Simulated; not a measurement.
Consider Rb2MnAgF6, space group Fm-3m.

Symmetry: Fm-3m, No. 225, cubic system. The conventional cell has a = 8.774 Å, b = 8.774 Å, c = 8.774 Å, α = 90.00°, β = 90.00°, γ = 90.00°. Nearest to Rb lie 12 F at 3.11 Å. Mn has 6 F at 1.97 Å nearest. Nearest to Ag lie 6 F at 2.41 Å. Nearest to F lie 1 Mn at 1.97 Å and 1 Ag at 2.41 Å and 4 Rb at 3.11 Å. Farther neighbours and most contacts between anions are not listed.

```xyz
10
Lattice="0.0000 4.3869 4.3869 4.3869 0.0000 4.3869 4.3869 4.3869 0.0000" Properties=species:S:1:pos:R:3 pbc="T T T"
Rb    2.1935    2.1935    2.1935
Rb    6.5804    6.5804    6.5804
Mn    0.0000    0.0000    0.0000
Ag    4.3869    4.3869    4.3869
F     4.3869    4.3869    1.9728
F     6.8010    4.3869    4.3869
F     4.3869    4.3869    6.8010
F     4.3869    1.9728    4.3869
F     4.3869    6.8010    4.3869
F     1.9728    4.3869    4.3869
```

Method: PBEsol with U = 5 eV on Mn d; plane-wave spin-polarised DFT, collinear, default PAW files, exchange couplings from one run's states. Settings: cutoff 420 eV, 6×6×6 k-mesh, Fermi-Dirac occupations, smearing width 0.05 eV, search for lower states off, 6×6×6 mesh for the sums, bands up to c94, PAW set soft 2, starting moments 0 0 3.6 0 0 0 0 0 0 0 μB. The run is spin-polarised. Functional: PBEsol with U = 5 eV on Mn d. Couplings at constrained moments. The cell is a computed entry of a database, at its computed volume; whether it is the phase that this substance takes at low temperature was not checked, so the results belong to this structure alone. The program's own search for lower states was off in the run that this rests on. This state has no gap, for one spin at least.

Adiabatic magnons with no anisotropy gap and no damping.

Q: Give the magnon branches at this level of theory.

Without anisotropy a common turn of all spins costs nothing, so the lowest branch starts at zero at Γ. It rises as q², as in a ferromagnet. The highest branch reaches 62.6 meV on this path, at W. No branch goes negative on this path.

Magnon branches along the path, in meV:

| point | branch 1 |
| --- | --- |
| Γ | 0.0 |
| 0.45 of the way | 28.2 |
| X | 60.4 |
| 0.45 of the way | 60.9 |
| U | 61.4 |
| 0.55 of the way | 61.0 |
| K | 61.4 |
| 0.45 of the way | 39.8 |
| Γ | 0.0 |
| 0.45 of the way | 22.8 |
| L | 51.7 |
| 0.45 of the way | 56.4 |
| W | 62.6 |

The magnon branches as a text plot (rows in meV):

```
   61.3 |            **************                           ***
   58.7 |           *              *                         *
   56.1 |         **                                       **
   53.5 |                           *                     *
   50.9 |        *                                     ***
   48.3 |                            *                *
   45.7 |       *
   43.1 |                                            *
   40.5 |                             *
   37.8 |      *                                    *
   35.2 |
   32.6 |
   30.0 |                              **          *
   27.4 |     *
   24.8 |
   22.2 |                                *        *
   19.6 |    *
   17.0 |
   14.4 |                                 *      *
   11.7 |   *
    9.1 |                                       *
    6.5 |  *                               *
    3.9 |                                      *
    1.3 |**                                 ***
         Γ           X   U      K            Γ          L       W
```

Measured cost: 1.7 min on 8 threads of Arm Neoverse N1, shared host (SCF, exchange couplings and bands, from a saved state, PBEsol+U, spin-polarised, Rb2MnAgF6, 10 atoms, k-mesh 6×6×6, cutoff 420 eV). The earlier runs whose files it reads are not counted.

[Logs and program files are shortened in this print: banners, set-up blocks, solver, clock and traceback lines can be left out without a mark of their own.]

[Logs are printed without paths, hosts, clocks, repeated set-up lines and the standing remarks that a program may print on its own settings, such as how far it seeks lower states.]

[Hosts, paths, dates, database ids (printed as entryN), source tags and the programs' standing remarks are cut or masked in the printed files.]

[Where a cell is said to come from a database of computed structures, the database is the Materials Project.]
